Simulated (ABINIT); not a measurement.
# Excitons of GeS (Pnma): kernels and approximations

Aim: follow the lowest exciton of GeS (Pnma) as the mesh is refined.

Main program and level: ABINIT 10.8.3; PBE and many-body steps on it, plane waves.

## (1) Starting point

Symmetry: Pnma, No. 62, orthorhombic system. Conventional cell: a = 10.481 Å, b = 3.646 Å, c = 4.299 Å, α = 90.00°, β = 90.00°, γ = 90.00°. Nearest to Ge lie 3 S at 2.44 to 2.45 Å. S has 3 Ge at 2.44 to 2.45 Å nearest. Farther neighbours and most contacts between anions are not listed.

As a file:

```cif
data_structure
_symmetry_space_group_name_H-M 'P 1'
_symmetry_Int_Tables_number 1
_cell_length_a 10.4810
_cell_length_b 3.6460
_cell_length_c 4.2990
_cell_angle_alpha 90.000
_cell_angle_beta 90.000
_cell_angle_gamma 90.000
_cell_volume 164.28
loop_
_atom_site_label
_atom_site_type_symbol
_atom_site_fract_x
_atom_site_fract_y
_atom_site_fract_z
_atom_site_occupancy
Ge1 Ge 0.12210 0.25000 0.12770 1
Ge2 Ge 0.37790 0.75000 0.62770 1
Ge3 Ge 0.62210 0.25000 0.37230 1
Ge4 Ge 0.87790 0.75000 0.87230 1
S5 S 0.84950 0.25000 0.50230 1
S6 S 0.65050 0.75000 0.00230 1
S7 S 0.34950 0.25000 0.99770 1
S8 S 0.15050 0.75000 0.49770 1
```

The cell and positions come from the Crystallography Open Database and are kept as given unless a step says otherwise.

## (2) Empty states on the mesh, 1×4×4 mesh, 250 bands

This step: ABINIT 10.8.3; DFT, PBE, plane waves, norm-conserving pseudopotentials.

The sums over transitions need many empty states on a uniform mesh; this step solves for them.

Input file run.abi:

```
acell 3*1.0 Angstrom
rprim 
  10.481000000000 0.000000000000 0.000000000000
  0.000000000000 3.646000000000 0.000000000000
  0.000000000000 0.000000000000 4.299000000000
ntypat 2
znucl 32 16
natom 8
typat 1 1 1 1 2 2 2 2
xred 
  0.122100000000 0.250000000000 0.127700000000
  0.377900000000 0.750000000000 0.627700000000
  0.622100000000 0.250000000000 0.372300000000
  0.877900000000 0.750000000000 0.872300000000
  0.849500000000 0.250000000000 0.502300000000
  0.650500000000 0.750000000000 0.002300000000
  0.349500000000 0.250000000000 0.997700000000
  0.150500000000 0.750000000000 0.497700000000
pp_dirpath "pseudos"
pseudos "Ge.upf, S.upf"
ecut 56
ngkpt 1 4 4
nshiftk 1
shiftk 0 0 0
kptopt 1
chksymbreak 0
iscf -2
irdden 1
istwfk *1
nband 250
nbdbuf 22
tolwfr 1e-09
nstep 60
prtvol 0
indata_prefix "in"
outdata_prefix "out"
tmpdata_prefix "tmp"
```

Started as:

```console
$ OMP_NUM_THREADS=1 mpirun -n 8 abinit run.abi > log
```

Numbers of over 12 decimals in the logs are rounded to 6 here.

Output:

```text
.Version 10.8.3 of ABINIT. v10.8.2 released Aug 2026.

 Symmetries : space group Pn m a (# 62); Bravais oP (primitive ortho.)
[... echo of the input left out ...]
== DATASET  1 ==================================================================
-   mpi_nproc: 8, omp_nthreads: 1 (-1 if OMP is not activated)
-    --> not optimal distribution: autoparal keyword recommended in input file <--

--- !DatasetInfo
iteration_state: {dtset: 1, }
dimensions: {natom: 8, nkpt: 9, mband: 250, nsppol: 1, nspinor: 1, nspden: 1, mpw: 22228, }
cutoff_energies: {ecut:  56.0, pawecutdg:  -1.0, }
[...]
2.09734    2.13024    2.14359    2.15130    2.16352    2.16835    2.18303    2.18786
   2.20758    2.21069    2.21387    2.23104    2.24141    2.24864    2.25025    2.25253
   2.25497    2.27371
 prteigrs : prtvol=0 or 1, do not print more k-points.

== END DATASET(S) ==============================================================
================================================================================

 -outvars: echo values of variables after computation  --------
            nband         250
             nkpt           9
          spgroup          62
 [... the other variables as echoed above ...]

 Calculation completed.
```

Run time: 8.3 min. Hardware: 8 MPI ranks of Arm Neoverse V2, shared host; peak memory 1.6 GiB.

Numbers from this step:

- gap: 1.131 eV
- k of the valence top: 0, 0, 0
- k of the conduction bottom: 0, 0, 0
- least direct gap: 1.131 eV
- k points computed: 9
- lowest point of the top converged band, above the valence top: 50.0619 eV

On this mesh the gap is 1.131 eV.

The density comes from a self-consistent run that is not shown.

## (3) Screening, 1×4×4 mesh, 228 bands, screening to 130.6 eV

The RPA dielectric matrix is built and inverted for each q.

This step: RPA screening on PBE, plane waves, norm-conserving pseudopotentials.

run.abi: that of step 2 with these lines changed.

```diff
@@ -26,10 +26,11 @@
 chksymbreak 0
-iscf -2
-irdden 1
 istwfk *1
-nband 250
-nbdbuf 22
-tolwfr 1e-09
-nstep 60
-prtvol 0
+occopt 1
+irdwfk 1
+optdriver 3
+nband 228
+ecuteps 4.8
+inclvkb 2
+awtr 1
+symchi 1
 indata_prefix "in"
```

Output:

```text
.Version 10.8.3 of ABINIT. v10.8.2 released Aug 2026.

 Symmetries : space group Pn m a (# 62); Bravais oP (primitive ortho.)
[... echo of the input left out ...]
== DATASET  1 ==================================================================
-   mpi_nproc: 8, omp_nthreads: 1 (-1 if OMP is not activated)

--- !DatasetInfo
iteration_state: {dtset: 1, }
dimensions: {natom: 8, nkpt: 9, mband: 228, nsppol: 1, nspinor: 1, nspden: 1, mpw: 22228, }
cutoff_energies: {ecut:  56.0, pawecutdg:  -1.0, }
[...]
--------------------------------------------------------------------------------
[... chi0 elements left out ...]
 For q-point:  0.000010 0.000020 0.000030
  dielectric constant =  11.8352
  dielectric constant without local fields =  13.6791

  Average fulfillment of the sum rule on Im[epsilon] for q-point    1 :     36.89  [%]
[... wings left out ...]
  q-point number  2        q = ( 0.000000, 0.250000, 0.000000) [r.l.u.]
--------------------------------------------------------------------------------
[... chi0 elements left out ...]
  Average fulfillment of the sum rule on Im[epsilon] for q-point    2 :     38.00  [%]

 [... 7 further q-points ...]
```

The job ended after 8.4 min (8 MPI ranks; peak memory 12 GiB; 67 min of CPU time).

Numbers from this step:

| Quantity | Value |
| --- | --- |
| ε∞ with local fields, on this mesh, along the program's q direction | 11.84 |
| the same without local fields | 13.68 |
| plasma frequency | 30.66 eV |
| plane waves in the screening matrix | 545 |

Local fields lower ε∞ by 13 %. On a Γ-centred mesh this coarse the value itself is usually too large, while a short band sum pulls it down.

## (4) Self-energy, 1×4×4 mesh, 228 bands, screening to 130.6 eV

The self-energy is evaluated for the states that the input lists, and the levels follow from it, in one-shot runs by the linearised quasiparticle equation.

This step: G0W0 on PBE, plane waves, norm-conserving pseudopotentials.

run.abi: that of step 3 with these lines changed.

```diff
@@ -29,8 +29,15 @@
 irdwfk 1
-optdriver 3
+optdriver 4
 nband 228
+gwcalctyp 0
+ecutsigx 56
+symsigma 1
+nkptgw 1
+kptgw 
+  0.0000000000 0.0000000000 0.0000000000
+bdgw 
+  55 58
 ecuteps 4.8
-inclvkb 2
-awtr 1
-symchi 1
+irdscr 1
+ppmodel 1
 indata_prefix "in"
```

Output:

```text
.Version 10.8.3 of ABINIT. v10.8.2 released Aug 2026.

 Symmetries : space group Pn m a (# 62); Bravais oP (primitive ortho.)
[... echo of the input left out ...]
== DATASET  1 ==================================================================
-   mpi_nproc: 8, omp_nthreads: 1 (-1 if OMP is not activated)

--- !DatasetInfo
iteration_state: {dtset: 1, }
dimensions: {natom: 8, nkpt: 9, mband: 228, nsppol: 1, nspinor: 1, nspden: 1, mpw: 22228, }
cutoff_energies: {ecut:  56.0, pawecutdg:  -1.0, }
[...]
56   5.423 -13.494 -15.302   1.530   0.775  -0.290 -13.710  -0.216   5.207
       57   6.554 -11.378  -7.293  -3.653   0.794  -0.260 -11.035   0.343   6.897
       58   8.008 -11.105  -6.965  -3.747   0.795  -0.258 -10.792   0.313   8.321

== END DATASET(S) ==============================================================
================================================================================

 -outvars: echo values of variables after computation  --------
           etotal      0.0000000000E+00
            nband         228
             nkpt           9
          spgroup          62
 [... the other variables as echoed above ...]

 Calculation completed.
```

It took 20 s on 8 MPI ranks; peak memory 5.9 GiB; 2.6 min of CPU time.

This step gave:

* G0W0 gap on the points computed: 1.690 eV
* starting gap on the mesh: 1.131 eV
* k of the valence top: 0, 0, 0
* k of the conduction bottom: 0, 0, 0
* least direct G0W0 gap on the computed points: 1.690 eV

The gap on the mesh goes from 1.13 eV to 1.69 eV, a correction of +0.56 eV.

The gap opens by 0.559 eV; the next steps shift the empty bands rigidly by 0.559 eV.

## (5) Excitons

Optical absorption needs the electron-hole interaction, solved here in a basis of vertical transitions on the mesh.

This step: Bethe-Salpeter equation on PBE with a scissors shift, plane waves, norm-conserving pseudopotentials.

run.abi: that of step 4 with these lines changed.

```diff
@@ -29,15 +29,17 @@
 irdwfk 1
-optdriver 4
-nband 228
-gwcalctyp 0
-ecutsigx 56
-symsigma 1
-nkptgw 1
-kptgw 
-  0.0000000000 0.0000000000 0.0000000000
-bdgw 
-  55 58
-ecuteps 4.8
+optdriver 99
+bs_calctype 1
+mbpt_sciss 0.559 eV
+bs_loband 51
+nband 64
+bs_exchange_term 1
+bs_coulomb_term 11
+bs_coupling 0
+bs_algorithm 1
+bs_freq_mesh 0 5 0.05 eV
+zcut 0.1 eV
+ecuteps 3
+ecutwfn 28
+inclvkb 2
 irdscr 1
-ppmodel 1
 indata_prefix "in"
```

Output:

```text
.Version 10.8.3 of ABINIT. v10.8.2 released Aug 2026.

 Symmetries : space group Pn m a (# 62); Bravais oP (primitive ortho.)
[... echo of the input left out ...]
== DATASET  1 ==================================================================
-   mpi_nproc: 8, omp_nthreads: 1 (-1 if OMP is not activated)

--- !DatasetInfo
iteration_state: {dtset: 1, }
dimensions: {natom: 8, nkpt: 9, mband: 64, nsppol: 1, nspinor: 1, nspden: 1, mpw: 7876, }
cutoff_energies: {ecut:  28.0, pawecutdg:  -1.0, }
electrons: {nelect:   1.12000000E+02, charge:   0.00000000E+00, occopt:   1.00000000E+00, tsmear:   1.00000000E-02, }

 Exciton: Calculation of dielectric properties by solving the Bethe-Salpeter equation
 in frequency domain and reciprocal space on a transitions basis set.
 Based on a program developed by L. Reining, V. Olevano, F. Sottile,
 S. Albrecht, and G. Onida. Incorporated in ABINIT by M. Giantomassi.

.Using double precision arithmetic ; gwpc =  8

[... cell and pseudopotentials left out ...]
--------------------------------------------------------------------------------

 ==== K-mesh for the wavefunctions ====
 Number of points in the irreducible wedge :     9
[... list of points left out ...]
 Together with  8 symmetry operations and time-reversal symmetry
 yields    16 points in the full Brillouin Zone.

 ==== Q-mesh for the screening function ====
 Number of points in the irreducible wedge :     9
[... list of points left out ...]
 Together with  8 symmetry operations and time-reversal symmetry
 yields    16 points in the full Brillouin Zone.

 vcoul_init : cutoff-mode = AUXILIARY_FUNCTION
 q-points for optical limit:   1
     1)      0.000010    0.000020    0.000030
 setmesh: FFT mesh size selected  =    72x   30x   32
          total number of points  =        69120

 ==== Fundamental parameters for the solution of the Bethe-Salpeter equation: ====
 Algorithm: Direct diagonalization.
 Dimension of the v, W matrices,  npweps  = 273
 Cutoff for the wavefunctions,    npwwfn  = 7849
 Number of k-points in the IBZ,   nkibz   = 9
 Highest empty band included,     nband   = 64
 === Spin UP ===
 Number of resonant transitions          768
 Lowest occupied state                   51
 Highest occupied state                  56
 Lowest unoccupied state                 57
 Highest unoccupied state                64
 Minimum frequency [eV]           Emin    =   0.00
 Maximum frequency [eV]           Emax    =   5.00
 Frequency step [eV]              dE      =   0.05
 Lorentzian broadening [eV]       eta     =   0.10
 RPA L0 with KS energies and KS wavefunctions
 Scissors operator energy [eV] =          0.56
 Local fields effects (v term) included
 Excitonic effects (W term) included
 Full W_GG' included
 W is read from an external SCR file
 Resonant-only calculation (Hermitian case)

 Calculating epsilon_Macro(q-->0,w), along the following directions:
 q = (  3.152258  0.000000  0.000000) [r.l.u.]
 q = (  0.000000  1.096568  0.000000) [r.l.u.]
 q = (  0.000000  0.000000  1.292964) [r.l.u.]
 q = (  3.152258  0.000000  0.000000) [r.l.u.]
 q = (  0.000000  1.096568  0.000000) [r.l.u.]
 q = (  0.000000  0.000000  1.292964) [r.l.u.]
 Number of electrons calculated from density =  111.4867; Expected =  112.0000
 average of density, n =  0.100563
 r_s =    1.3340
 omega_plasma =   30.5897 [eV]

. Writing resonant excitonic Hamiltonian on file out_BSR; file size=   0.00 [Gb].
 Direct diagonalization of the resonant excitonic Hamiltonian, Matrix size= 768
. Using LAPACK sequential version.
 Excitonic eigenvalues in eV up to n=   32
   1.48059   1.96024   1.97196   2.14610   2.15462   2.24017   2.25368   2.26265
   2.27986   2.28179   2.30274   2.30956   2.31978   2.32300   2.34822   2.34831
   2.35915   2.39442   2.40068   2.40379   2.43738   2.48570   2.50823   2.52249
   2.53655   2.54617   2.54724   2.64311   2.65053   2.65815   2.65877   2.70353

 First excitonic eigenvalue=    1.48 [eV]
 Last  excitonic eigenvalue=    9.95 [eV]

 GW  direct gap       1.69  0.00 [eV]
 EXC direct gap       1.48  0.00 [eV]
 EXC binding energy   0.21  0.00 [eV]

 Excitonic eigenvalues up to the GW energy gap [eV]
  1 (  1.48  0.00)

 Macroscopic dielectric function:
 omega [eV] <KS_RPA_nlf>  <GW_RPA_nlf>  <BSE>
   0.0000  14.9456   0.0000  12.5440   0.0000  13.8436   0.0000
   0.0500  14.9512   0.0225  12.5469   0.0115  13.8477   0.0165
   0.1000  14.9680   0.0452  12.5555   0.0231  13.8600   0.0332
   0.1500  14.9960   0.0682  12.5699   0.0347  13.8807   0.0500
   0.2000  15.0356   0.0916  12.5901   0.0465  13.9097   0.0670
   0.2500  15.0869   0.1157  12.6162   0.0585  13.9473   0.0844
   0.3000  15.1503   0.1406  12.6483   0.0707  13.9936   0.1023
   0.3500  15.2263   0.1666  12.6865   0.0832  14.0489   0.1207
   0.4000  15.3154   0.1939  12.7311   0.0960  14.1136   0.1398
   0.4500  15.4183   0.2227  12.7821   0.1093  14.1878   0.1596

 Writing KS-RPA macroscopic dielectric function without local fields to file: out_RPA_NLF_MDF
 Writing GW-RPA macroscopic dielectric function without local fields to file: out_GW_NLF_MDF
 Writing EXC Macroscopic dielectric function to file: out_EXC_MDF

== END DATASET(S) ==============================================================
================================================================================

 -outvars: echo values of variables after computation  --------
           etotal      0.0000000000E+00
            nband          64
             nkpt           9
          spgroup          62
 [... the other variables as echoed above ...]

 Calculation completed.
```

Run time: 40 s. Hardware: 8 MPI ranks; peak memory 2.3 GiB.

This step gave:

- direct gap of the transition levels: 1.690 eV
- transitions in the window: 768
- first strong exciton (over a fiftieth of the strongest listed): 1.960 eV
- lowest state: 1.481 eV
- binding of the lowest state below the direct gap: 0.2094 eV
- Coulomb term of one mesh cell: 0.2504 eV

The binding is 0.84 times the screened Coulomb term of one mesh cell (0.25 eV), so it is not shown settled.

The lowest state lies at 1.481 eV, 0.209 eV under the direct gap.

Lines within 3 meV are set at the lowest of them, and the highest group, which the list may cut short, is left out. Exciton lines, with heights relative to the strongest:

```csv
position (eV),lines merged,"oscillator strength, relative"
1.481,1,1.8
1.960,1,65
1.972,1,0.0
2.146,1,0.0
2.155,1,3.5
2.240,1,0.0
2.254,1,27
2.263,1,100
2.280,2,0.1
2.303,1,7.7
2.310,1,5.8
2.320,1,0.0
2.323,1,0.0
```

The ε₂ has structure finer than the step of the table below, so its rows give means over 0.2 eV, whole bins alone (the curve runs from 0 to 5 eV). Peaks (eV: height): BSE 2.25: 32.8, 3.10: 27.4, 3.95: 16.7, 4.80: 16.1; no electron-hole interaction 2.50: 31.8, 3.30: 28.6, 4.35: 18.1; Kohn-Sham, no shift 1.95: 31.9, 2.70: 28.2, 3.80: 18.3, 4.45: 21.3.

Mean over the three Cartesian directions of q; broadening 0.1 eV; transition window only. Limits: finite bands, cutoff and mesh; no spin-orbit coupling; coarse k mesh; exciton not shown settled in the k mesh. Table of ε₂ by photon energy; means over each step:

```csv
photon energy (eV),BSE,no electron-hole interaction,"Kohn-Sham, no shift"
0.2,0.0673,0.0467,0.0921
0.4,0.140,0.0963,0.195
0.6,0.227,0.153,0.324
0.8,0.337,0.220,0.511
1.0,0.494,0.308,0.860
1.2,0.754,0.431,1.46
1.4,1.34,0.625,3.08
1.6,2.27,1.03,8.89
1.8,6.29,1.67,15.9
2.0,14.5,3.98,26.8
2.2,24.7,9.73,17.8
2.4,24.4,19.9,14.8
2.6,18.3,24.5,21.8
2.8,15.9,17.7,22.5
3.0,24.1,14.3,15.9
3.2,20.1,24.4,11.3
3.4,16.2,19.9,10.7
3.6,10.9,15.6,15.8
3.8,13.0,10.5,16.9
4.0,15.8,11.6,11.5
4.2,13.9,16.3,13.8
4.4,9.86,16.3,20.0
4.6,12.6,11.1,16.3
4.8,15.4,15.2,8.88
```

(Continued in part 2 of 4.)

[Paths, hosts, dates, memory and timing lines, banners, echoed tables and standing remarks are left out of the program output.]

[Logs are printed without paths, hosts, clocks, repeated set-up lines and the standing remarks that a program may print on its own settings, such as how far it seeks lower states.]

[Runs of the session that timed out or met a known fault of the program may be left out.]

[Hosts, paths, dates, database ids (printed as entryN), source tags and the programs' standing remarks are cut or masked in the printed files.]

[G0W0 gaps are taken among the corrected bands and points alone; a level outside them can change the order at an edge.]

[Where the unnamed code stands beside ABINIT at settings called matched, ABINIT's density can come from a denser mesh and the files from another edition; pairs whose starting gaps differed by over 0.03 eV were left out, so agreement reads better than it is.]
